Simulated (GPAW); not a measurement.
**N K ELNES/XANES of N on a B site in SiB6 from DFT**

Aim: near-edge spectra at the defect, next to it and farther off in N on a B site in SiB6.

Calculated with GPAW 26.7.0; X-ray absorption from dipole matrix elements to empty bands, plane-wave PAW PBE.

This is a report of a sequence of runs, with most program output left out.

## (1) Starting point

The cell holds 28 atoms: 4 Si, 1 N and 23 B. Its edges and angles: a = 7.153 Å, b = 7.153 Å, c = 7.153 Å, α = 109.5°, β = 109.5°, γ = 109.5°. It derives from SiB6. N on a B site, neutral, in a 28-site supercell of SiB6.

Structure file:

```
Si N B
1.0
     4.13000    4.13000    4.13000
    -4.13000    4.13000   -4.13000
    -4.13000   -4.13000    4.13000
Si N B
4 1 23
Direct
  0.00000 0.00000 0.00000
  0.00000 0.50000 0.50000
  0.50000 0.00000 0.50000
  0.50000 0.50000 0.00000
  0.64500 0.00000 0.14500
  0.64500 0.50000 0.64500
  0.14500 0.00000 0.64500
  0.14500 0.50000 0.14500
  0.35500 0.00000 0.85500
  0.35500 0.50000 0.35500
  0.85500 0.00000 0.35500
  0.85500 0.50000 0.85500
  0.64500 0.14500 0.00000
  0.64500 0.64500 0.50000
  0.14500 0.14500 0.50000
  0.14500 0.64500 0.00000
  0.50000 0.85500 0.85500
  0.50000 0.35500 0.35500
  0.00000 0.85500 0.35500
  0.00000 0.35500 0.85500
  0.35500 0.85500 0.00000
  0.35500 0.35500 0.50000
  0.85500 0.85500 0.50000
  0.85500 0.35500 0.00000
  0.50000 0.14500 0.14500
  0.50000 0.64500 0.64500
  0.00000 0.14500 0.64500
  0.00000 0.64500 0.14500
```

## (2) Relaxation

Bond lengths around the absorber set the edge shape, so the atoms are relaxed before any spectrum.

Contents of relax.py:

```python
import numpy as np
from ase import Atoms
from ase.parallel import parprint, paropen
from gpaw import GPAW, PW, FermiDirac, Mixer, MixerDif, setup_paths
from ase.optimize import BFGS

atoms = Atoms('Si4NB23',
    cell=[[4.13, 4.13, 4.13],
     [-4.13, 4.13, -4.13],
     [-4.13, -4.13, 4.13]],
    scaled_positions=[[0, 0, 0],
     [0, 0.5, 0.5],
     [0.5, 0, 0.5],
     [0.5, 0.5, 0],
     [0.645, 0, 0.145],
     [0.645, 0.5, 0.645],
     [0.145, 0, 0.645],
     [0.145, 0.5, 0.145],
     [0.355, 0, 0.855],
     [0.355, 0.5, 0.355],
     [0.855, 0, 0.355],
     [0.855, 0.5, 0.855],
     [0.645, 0.145, 0],
     [0.645, 0.645, 0.5],
     [0.145, 0.145, 0.5],
     [0.145, 0.645, 0],
     [0.5, 0.855, 0.855],
     [0.5, 0.355, 0.355],
     [0, 0.855, 0.355],
     [0, 0.355, 0.855],
     [0.355, 0.855, 0],
     [0.355, 0.355, 0.5],
     [0.855, 0.855, 0.5],
     [0.855, 0.355, 0],
     [0.5, 0.145, 0.145],
     [0.5, 0.645, 0.645],
     [0, 0.145, 0.645],
     [0, 0.645, 0.145]],
    pbc=True)
atoms.calc = GPAW(legacy_gpaw=True, mode=PW(450, force_complex_dtype=True), xc='PBE', setups={},
    kpts={'size': (3, 3, 3), 'gamma': True}, occupations=FermiDirac(0.08),
    charge=0, mixer=Mixer(0.1, 5, 50), maxiter=150,
    convergence={'density': 0.0001, 'eigenstates': 1e-6}, txt='relax.txt')
steps = []
opt = BFGS(atoms, logfile='-')
opt.attach(lambda: steps.append([atoms.get_potential_energy(), float(np.linalg.norm(atoms.get_forces(), axis=1).max())]))
done = opt.run(fmax=0.06, steps=35)
out = dict(done=bool(done), steps=steps, frac=atoms.get_scaled_positions().tolist())
import json
with paropen('out.json', 'w') as f:
    json.dump(out, f)
```

Started as:

```sh
$ OMP_NUM_THREADS=1 mpirun -n 4 gpaw python relax.py
```

Wall time 12 min (4 MPI ranks of Arm Neoverse V1, shared host); peak memory 0.3 GiB; 50 min of CPU time.

In 29 steps the energy fell by 5131 meV (energies extrapolated to zero smearing) and the largest force to 0.049 eV/Å. Atom 2 (Si; the text counts from 1, the script from 0) is among those that moved most, by 0.87 Å.

## (3) Ground state of the crystal

The ground state comes first: it tells whether the system has a gap, which decides how the excited electron is treated.

Contents of scf.py:

```python
import numpy as np
from ase import Atoms
from ase.parallel import parprint, paropen
from gpaw import GPAW, PW, FermiDirac, Mixer, MixerDif, setup_paths
from gpaw.test import gen
setup_paths.insert(0, '.')
gen('N', name='nch1s', xcname='PBE', corehole=(1, 0, 0), write_xml=True)
from gpaw.mpi import world
world.barrier()

atoms = Atoms('Si4NB23',
    cell=[[4.13, 4.13, 4.13],
     [-4.13, 4.13, -4.13],
     [-4.13, -4.13, 4.13]],
    scaled_positions=[[0.9533567, 1, 0.8713054],
     [0.9536696, 0.582358, 0.4536377],
     [0.3713078, 1, 0.4533103],
     [0.3713117, 0.417642, 0.8712798],
     [0.6554864, 0, 0.1555099],
     [0.6755407, 0.5000006, 0.6755531],
     [0.1590808, 0, 0.6590785],
     [0.1755401, 0.4999994, 0.1755525],
     [0.3709446, 0, 0.8709649],
     [0.373918, 0.500003, 0.3739298],
     [0.8429575, 0, 0.3429816],
     [0.873915, 0.499997, 0.8739268],
     [0.6673868, 0.1493756, 0.0180295],
     [0.6687426, 0.6486573, 0.52009],
     [0.1433541, 0.1512471, 0.4920847],
     [0.175415, 0.6500471, 0.0253971],
     [0.5180112, 0.8506244, 0.8686539],
     [0.5253679, 0.3499529, 0.3753499],
     [0.992107, 0.8487529, 0.3408376],
     [0.0200853, 0.3513427, 0.8714327],
     [0.3686256, 0.850625, 0.0180271],
     [0.3714084, 0.3513421, 0.5200936],
     [0.8408223, 0.8487473, 0.4921191],
     [0.87533, 0.3499529, 0.0253865],
     [0.5180006, 0.149375, 0.1674021],
     [0.5253771, 0.6500471, 0.6754336],
     [0.992075, 0.1512527, 0.6433718],
     [0.0200663, 0.6486579, 0.1687515]],
    pbc=True)
atoms.calc = calc = GPAW(legacy_gpaw=True, mode=PW(450, force_complex_dtype=True), xc='PBE', setups={4: 'nch1s'},
    kpts={'size': (3, 3, 3), 'gamma': True}, occupations=FermiDirac(0.05),
    charge=0, mixer=Mixer(0.1, 5, 50), maxiter=150,
    convergence={'density': 0.0001, 'eigenstates': 1e-6}, txt='scf.txt')
energy = atoms.get_potential_energy() + calc.get_reference_energy()
ef = calc.get_fermi_level()
out = dict(energy=energy, fermi=ef, forces=atoms.get_forces().tolist())
parprint(f'all-electron energy {energy:.4f} eV, Fermi level {ef:.4f} eV')
ev = np.array([[calc.get_eigenvalues(k, s) for k in range(len(calc.get_ibz_k_points()))] for s in range(calc.get_number_of_spins())])
out['homo'], out['lumo'], out['counts'] = ev[ev < ef].max(), ev[ev > ef].min(), sorted(set((ev < ef).sum((0, 2)).tolist()))
out['filled'] = (ev[:, 0] < ef).sum(1).tolist()
import json
with paropen('out.json', 'w') as f:
    json.dump(out, f)
```

Started as:

```sh
$ OMP_NUM_THREADS=1 mpirun -n 4 gpaw python scf.py
```

It took 61 s on 4 MPI ranks; peak memory 0.38 GiB.

The mesh shows no gap, so the system is treated as a metal and the core electron is put at the Fermi level (neutral cell).

## (4) Reference energy of the cell

The photon energy needs a difference of total energies, so the cell and mesh of the coming hole run are first run without a hole.

scf.py, as its differences from that of step 3:

```diff
@@ -14,5 +14,5 @@
      [-4.13, -4.13, 4.13]],
-    scaled_positions=[[0.9533567, 1, 0.8713054],
+    scaled_positions=[[0.9533567, 0, 0.8713054],
      [0.9536696, 0.582358, 0.4536377],
-     [0.3713078, 1, 0.4533103],
+     [0.3713078, 0, 0.4533103],
      [0.3713117, 0.417642, 0.8712798],
@@ -44,3 +44,3 @@
 atoms.calc = calc = GPAW(legacy_gpaw=True, mode=PW(450, force_complex_dtype=True), xc='PBE', setups={4: 'nch1s'},
-    kpts={'size': (3, 3, 3), 'gamma': True}, occupations=FermiDirac(0.05),
+    kpts={'size': (3, 3, 3), 'gamma': True}, occupations=FermiDirac(0.1),
     charge=0, mixer=Mixer(0.1, 5, 50), maxiter=150,
```

Run time: 61 s. Hardware: 4 MPI ranks; peak memory 0.37 GiB.

Reference energy: -48598.047 eV with the cores included.

## (5) Spectrum with XCH, N atom 5

The holes are 7.2 Å apart. In GPAW the data set carries the hole's charge, so charge=0 means a charged cell and charge=-1 a neutral one. The excited electron is kept in the cell, where it fills the lowest empty states and screens the hole. After the field has converged, empty bands are computed with the density fixed and the dipole matrix elements are summed.

The absorber has 1 B at 1.55 Å and 4 B at 1.68 Å (5-fold; the defect atom itself).

Contents of xas.py:

```python
import numpy as np
from ase import Atoms
from ase.parallel import parprint, paropen
from gpaw import GPAW, PW, FermiDirac, Mixer, MixerDif, setup_paths
from gpaw.test import gen
setup_paths.insert(0, '.')
gen('N', name='fch1s', xcname='PBE', corehole=(1, 0, 1), write_xml=True)
from gpaw.mpi import world
world.barrier()

atoms = Atoms('Si4NB23',
    cell=[[4.13, 4.13, 4.13],
     [-4.13, 4.13, -4.13],
     [-4.13, -4.13, 4.13]],
    scaled_positions=[[0.9533567, 0, 0.8713054],
     [0.9536696, 0.582358, 0.4536377],
     [0.3713078, 0, 0.4533103],
     [0.3713117, 0.417642, 0.8712798],
     [0.6554864, 0, 0.1555099],
     [0.6755407, 0.5000006, 0.6755531],
     [0.1590808, 0, 0.6590785],
     [0.1755401, 0.4999994, 0.1755525],
     [0.3709446, 0, 0.8709649],
     [0.373918, 0.500003, 0.3739298],
     [0.8429575, 0, 0.3429816],
     [0.873915, 0.499997, 0.8739268],
     [0.6673868, 0.1493756, 0.0180295],
     [0.6687426, 0.6486573, 0.52009],
     [0.1433541, 0.1512471, 0.4920847],
     [0.175415, 0.6500471, 0.0253971],
     [0.5180112, 0.8506244, 0.8686539],
     [0.5253679, 0.3499529, 0.3753499],
     [0.992107, 0.8487529, 0.3408376],
     [0.0200853, 0.3513427, 0.8714327],
     [0.3686256, 0.850625, 0.0180271],
     [0.3714084, 0.3513421, 0.5200936],
     [0.8408223, 0.8487473, 0.4921191],
     [0.87533, 0.3499529, 0.0253865],
     [0.5180006, 0.149375, 0.1674021],
     [0.5253771, 0.6500471, 0.6754336],
     [0.992075, 0.1512527, 0.6433718],
     [0.0200663, 0.6486579, 0.1687515]],
    pbc=True)
atoms.calc = calc = GPAW(legacy_gpaw=True, mode=PW(450, force_complex_dtype=True), xc='PBE', setups={4: 'fch1s'},
    kpts={'size': (3, 3, 3), 'gamma': True}, occupations=FermiDirac(0.1),
    charge=-1, mixer=Mixer(0.1, 5, 50), maxiter=150,
    convergence={'density': 0.0001, 'eigenstates': 1e-6}, txt='scf.txt')
energy = atoms.get_potential_energy() + calc.get_reference_energy()
ef = calc.get_fermi_level()
out = dict(energy=energy, fermi=ef, forces=atoms.get_forces().tolist())
parprint(f'all-electron energy {energy:.4f} eV, Fermi level {ef:.4f} eV')
ev = np.array([[calc.get_eigenvalues(k, s) for k in range(len(calc.get_ibz_k_points()))] for s in range(calc.get_number_of_spins())])
out['homo'], out['lumo'], out['counts'] = ev[ev < ef].max(), ev[ev > ef].min(), sorted(set((ev < ef).sum((0, 2)).tolist()))
out['filled'] = (ev[:, 0] < ef).sum(1).tolist()

from ase.units import Ha
from gpaw.xas import dipole_matrix_elements
nb = int(calc.get_number_of_electrons() / 2) + 133
top, nb = nb, nb + 8 + nb // 12
nscf = calc.fixed_density(kpts={'size': (4, 4, 4), 'gamma': True}, nbands=nb,
    convergence={'bands': top, 'eigenstates': 5e-3}, maxiter=60, txt='nscf.txt')
cell = atoms.cell.array
ops = [cell.T @ U.T @ np.linalg.inv(cell.T) for U in nscf.wfs.kd.symmetry.op_scc]
E = np.arange(-6, 28, 0.1)
fwhm = np.interp(E, [4, 25], [0.9, 3.5])
Y, X, zero, highest = 0, 0, 1e9, 1e9
for spin in range(nscf.get_number_of_spins()):
    wfs = nscf.wfs
    mine = wfs.bd.get_slice()  # this rank's bands
    A = dipole_matrix_elements(wfs.setups[4])
    eps = np.zeros((wfs.kd.nibzkpts, nb))
    d = np.zeros((3, A.shape[1], wfs.kd.nibzkpts, nb), complex)
    for kpt in wfs.kpt_u:
        if kpt.s == spin and 4 in kpt.P_ani:
            eps[kpt.k, mine] = kpt.eps_n * Ha
            d[:, :, kpt.k, mine] = (kpt.weight * wfs.nspins / 2) ** 0.5 * np.inner(A, kpt.P_ani[4])
    world.sum(eps)
    world.sum(d)
    T = np.einsum('amkn,bmkn->abkn', d, d.conj()).real
    T = sum(np.einsum('ai,ijkn,bj->abkn', R, T, R) for R in ops) / len(ops)
    empty = eps > ef
    zero, highest = min(zero, eps[empty].min()), min(highest, eps[:, top - 1].min())
    lines = [(eps, T, empty)] if spin == 0 else lines + [(eps, T, empty)]
for eps, T, empty in lines:
    f = np.einsum('aakn->akn', T).reshape(3, -1)
    x = eps.ravel() - zero
    w = np.interp(x, E, fwhm) / 2.35482
    g = np.exp(-0.5 * ((E[:, None] - x) / w) ** 2) / (w * (2 * np.pi) ** 0.5)
    Y = Y + (f * empty.ravel()) @ g.T
    X = X + (f * ~empty.ravel()) @ g.T
out.update(E=E.round(2).tolist(), xas=Y.tolist(), xes=X.tolist(), zero=zero, valid=highest - zero, nk=len(eps), nb=nb)
for i in range(0, len(E), 10):
    parprint(f'{E[i]:7.2f}', *(f'{v:10.3e}' for v in Y[:, i]))
import json
with paropen('out.json', 'w') as f:
    json.dump(out, f)
```

Started as:

```sh
$ OMP_NUM_THREADS=1 mpirun -n 4 gpaw python xas.py
```

Elapsed: 5 min, on 4 MPI ranks; peak memory 0.7 GiB.

The N K spectrum, N atom 5, excited-electron core hole (neutral cell) (energy from the lowest empty level; intensity scaled to a mean of 1 over the first 20 eV):

```csv
E (eV),isotropic,ε ∥ x,ε ∥ z
-2.0,0.00,0.00,0.00
-1.5,0.00,0.00,0.00
-1.0,0.00,0.00,0.00
-0.5,0.07,0.09,0.01
0.0,0.39,0.55,0.06
0.5,0.82,1.18,0.11
1.0,1.05,1.46,0.24
1.5,1.16,1.55,0.38
2.0,1.37,1.83,0.46
2.5,1.22,1.53,0.61
3.0,1.30,1.25,1.40
3.5,1.73,1.56,2.07
4.0,1.74,1.78,1.67
4.5,1.75,1.62,2.01
5.0,1.87,1.25,3.09
5.5,1.72,0.92,3.31
6.0,1.26,0.86,2.05
6.5,1.17,1.14,1.24
7.0,1.44,1.40,1.52
7.5,1.49,1.28,1.92
8.0,1.35,1.03,1.97
8.5,1.24,0.96,1.80
9.0,1.21,1.00,1.64
9.5,1.21,1.02,1.60
10.0,1.20,1.01,1.59
10.5,1.16,1.01,1.46
11.0,1.08,1.02,1.20
11.5,0.98,1.01,0.93
12.0,0.89,0.94,0.78
12.5,0.80,0.83,0.75
13.0,0.75,0.73,0.79
13.5,0.72,0.65,0.85
14.0,0.69,0.60,0.85
14.5,0.65,0.57,0.81
15.0,0.61,0.53,0.76
15.5,0.56,0.47,0.74
16.0,0.51,0.39,0.77
16.5,0.47,0.30,0.80
17.0,0.42,0.23,0.81
17.5,0.38,0.19,0.77
18.0,0.36,0.18,0.70
18.5,0.35,0.21,0.64
19.0,0.36,0.24,0.61
19.5,0.39,0.28,0.60
20.0,0.42,0.33,0.60
20.5,0.43,0.36,0.58
21.0,0.44,0.39,0.54
21.5,0.44,0.41,0.49
22.0,0.42,0.42,0.44
22.5,0.41,0.42,0.40
23.0,0.40,0.42,0.37
```

Main maxima below 22 eV (height): 2.1 eV (1.38), 3.7 eV (1.79), 5.1 eV (1.87), 7.3 eV (1.51) and 21.0 eV (0.44). A K edge sees empty p states on the absorber.

The total-energy difference is 408.38 eV. One term is added: -7.82 eV, since the hole is spin-paired here and a spin-polarised one costs that much less in the free atom (computed apart). The photon energy is then 400.56 eV. The functional leaves an error of a few eV in such absolute values.

## (6) Cell without a hole, the energy reference

The absorbing element, whose data set is made anew, changes for the next run, so it gets a reference energy of its own.

scf.py, as its differences from that of step 4:

```diff
@@ -6,3 +6,3 @@
 setup_paths.insert(0, '.')
-gen('N', name='nch1s', xcname='PBE', corehole=(1, 0, 0), write_xml=True)
+gen('B', name='nch1s', xcname='PBE', corehole=(1, 0, 0), write_xml=True)
 from gpaw.mpi import world
@@ -43,3 +43,3 @@
     pbc=True)
-atoms.calc = calc = GPAW(legacy_gpaw=True, mode=PW(450, force_complex_dtype=True), xc='PBE', setups={4: 'nch1s'},
+atoms.calc = calc = GPAW(legacy_gpaw=True, mode=PW(450, force_complex_dtype=True), xc='PBE', setups={16: 'nch1s'},
     kpts={'size': (3, 3, 3), 'gamma': True}, occupations=FermiDirac(0.1),
```

Started as:

```sh
$ OMP_NUM_THREADS=1 mpirun -n 4 gpaw python scf.py
```

Run time: 62 s. Hardware: 4 MPI ranks; peak memory 0.38 GiB; 4.1 min of CPU time.

Reference energy: -48598.047 eV with the cores included.

## (7) Spectrum with XCH, B atom 17

The holes are 7.2 Å apart. The excited electron is kept in the cell, where it fills the lowest empty states and screens the hole. After the field has converged, empty bands are computed with the density fixed and the dipole matrix elements are summed.

The absorber has 1 B at 1.66 Å, 1 N at 1.68 Å, 1 B at 1.73 Å and 2 B at 1.74 Å (5-fold; 1.7 Å from the defect atom).

xas.py, as its differences from that of step 5:

```diff
@@ -6,3 +6,3 @@
 setup_paths.insert(0, '.')
-gen('N', name='fch1s', xcname='PBE', corehole=(1, 0, 1), write_xml=True)
+gen('B', name='fch1s', xcname='PBE', corehole=(1, 0, 1), write_xml=True)
 from gpaw.mpi import world
@@ -43,3 +43,3 @@
     pbc=True)
-atoms.calc = calc = GPAW(legacy_gpaw=True, mode=PW(450, force_complex_dtype=True), xc='PBE', setups={4: 'fch1s'},
+atoms.calc = calc = GPAW(legacy_gpaw=True, mode=PW(450, force_complex_dtype=True), xc='PBE', setups={16: 'fch1s'},
     kpts={'size': (3, 3, 3), 'gamma': True}, occupations=FermiDirac(0.1),
@@ -69,3 +69,3 @@
     mine = wfs.bd.get_slice()  # this rank's bands
-    A = dipole_matrix_elements(wfs.setups[4])
+    A = dipole_matrix_elements(wfs.setups[16])
     eps = np.zeros((wfs.kd.nibzkpts, nb))
@@ -73,5 +73,5 @@
     for kpt in wfs.kpt_u:
-        if kpt.s == spin and 4 in kpt.P_ani:
+        if kpt.s == spin and 16 in kpt.P_ani:
             eps[kpt.k, mine] = kpt.eps_n * Ha
-            d[:, :, kpt.k, mine] = (kpt.weight * wfs.nspins / 2) ** 0.5 * np.inner(A, kpt.P_ani[4])
+            d[:, :, kpt.k, mine] = (kpt.weight * wfs.nspins / 2) ** 0.5 * np.inner(A, kpt.P_ani[16])
     world.sum(eps)
```

Started as:

```sh
$ OMP_NUM_THREADS=1 mpirun -n 4 gpaw python xas.py
```

Elapsed: 5.1 min, on 4 MPI ranks; peak memory 0.71 GiB; 20 min of CPU time.

The B K spectrum, B atom 17, excited-electron core hole (neutral cell) (energy from the lowest empty level; intensity scaled to a mean of 1 over the first 20 eV):

```csv
E (eV),isotropic,ε ∥ x,ε ∥ y,ε ∥ z
-2.0,0.00,0.00,0.00,0.00
-1.5,0.00,0.00,0.00,0.00
-1.0,0.00,0.00,0.00,0.00
-0.5,0.05,0.01,0.08,0.05
0.0,0.30,0.08,0.51,0.32
0.5,0.69,0.20,1.05,0.81
1.0,1.05,0.35,1.24,1.57
1.5,1.46,0.47,1.30,2.60
2.0,1.70,0.42,1.35,3.33
2.5,1.46,0.36,1.12,2.89
3.0,1.21,0.40,1.07,2.15
3.5,1.03,0.44,1.05,1.60
4.0,0.96,0.48,0.97,1.44
4.5,0.86,0.45,0.89,1.23
5.0,0.73,0.45,0.80,0.94
5.5,0.70,0.56,0.64,0.89
6.0,0.77,0.84,0.57,0.89
6.5,0.94,1.22,0.70,0.92
7.0,1.17,1.54,0.97,1.00
7.5,1.32,1.63,1.24,1.08
8.0,1.39,1.61,1.41,1.15
8.5,1.41,1.59,1.43,1.20
9.0,1.34,1.54,1.28,1.20
9.5,1.26,1.50,1.11,1.17
10.0,1.26,1.53,1.08,1.16
10.5,1.30,1.56,1.19,1.17
11.0,1.32,1.52,1.28,1.16
11.5,1.29,1.46,1.29,1.10
12.0,1.21,1.40,1.23,1.00
12.5,1.13,1.34,1.16,0.90
13.0,1.08,1.30,1.12,0.81
13.5,1.05,1.28,1.11,0.76
14.0,1.04,1.28,1.10,0.72
14.5,1.00,1.26,1.06,0.68
15.0,0.93,1.21,0.97,0.62
15.5,0.83,1.13,0.84,0.53
16.0,0.72,1.06,0.67,0.44
16.5,0.63,1.00,0.52,0.36
17.0,0.56,0.95,0.41,0.32
17.5,0.52,0.90,0.34,0.33
18.0,0.51,0.86,0.31,0.37
18.5,0.52,0.83,0.29,0.43
19.0,0.53,0.83,0.28,0.49
19.5,0.55,0.84,0.27,0.54
20.0,0.56,0.85,0.28,0.56
20.5,0.55,0.83,0.29,0.54
21.0,0.53,0.78,0.31,0.51
21.5,0.50,0.70,0.33,0.47
22.0,0.47,0.60,0.36,0.44
22.5,0.44,0.51,0.39,0.42
23.0,0.43,0.43,0.43,0.41
```

Main maxima below 22 eV (height): 2.0 eV (1.70), 8.3 eV (1.41), 10.9 eV (1.32) and 20.1 eV (0.56). 

The total-energy difference is 193.76 eV. One term is added: -5.59 eV, since the hole is spin-paired here and a spin-polarised one costs that much less in the free atom (computed apart). The photon energy is then 188.17 eV. The functional leaves an error of a few eV in such absolute values.

(Continued in part 2 of 2.)

[Logs are printed without paths, hosts, clocks, repeated set-up lines and the standing remarks that a program may print on its own settings, such as how far it seeks lower states.]

[Hosts, paths, dates, database ids (printed as entryN), source tags and the programs' standing remarks are cut or masked in the printed files.]

[Lists of maxima count a maximum above −3 eV only where it reaches 4 % of the highest in the window and stands out from its surroundings by 2 % of it (1.5 % where it reaches 55 %); shoulders and weaker maxima are passed over, and of the rest the first, up to two pre-edge ones and the few strongest are named.]
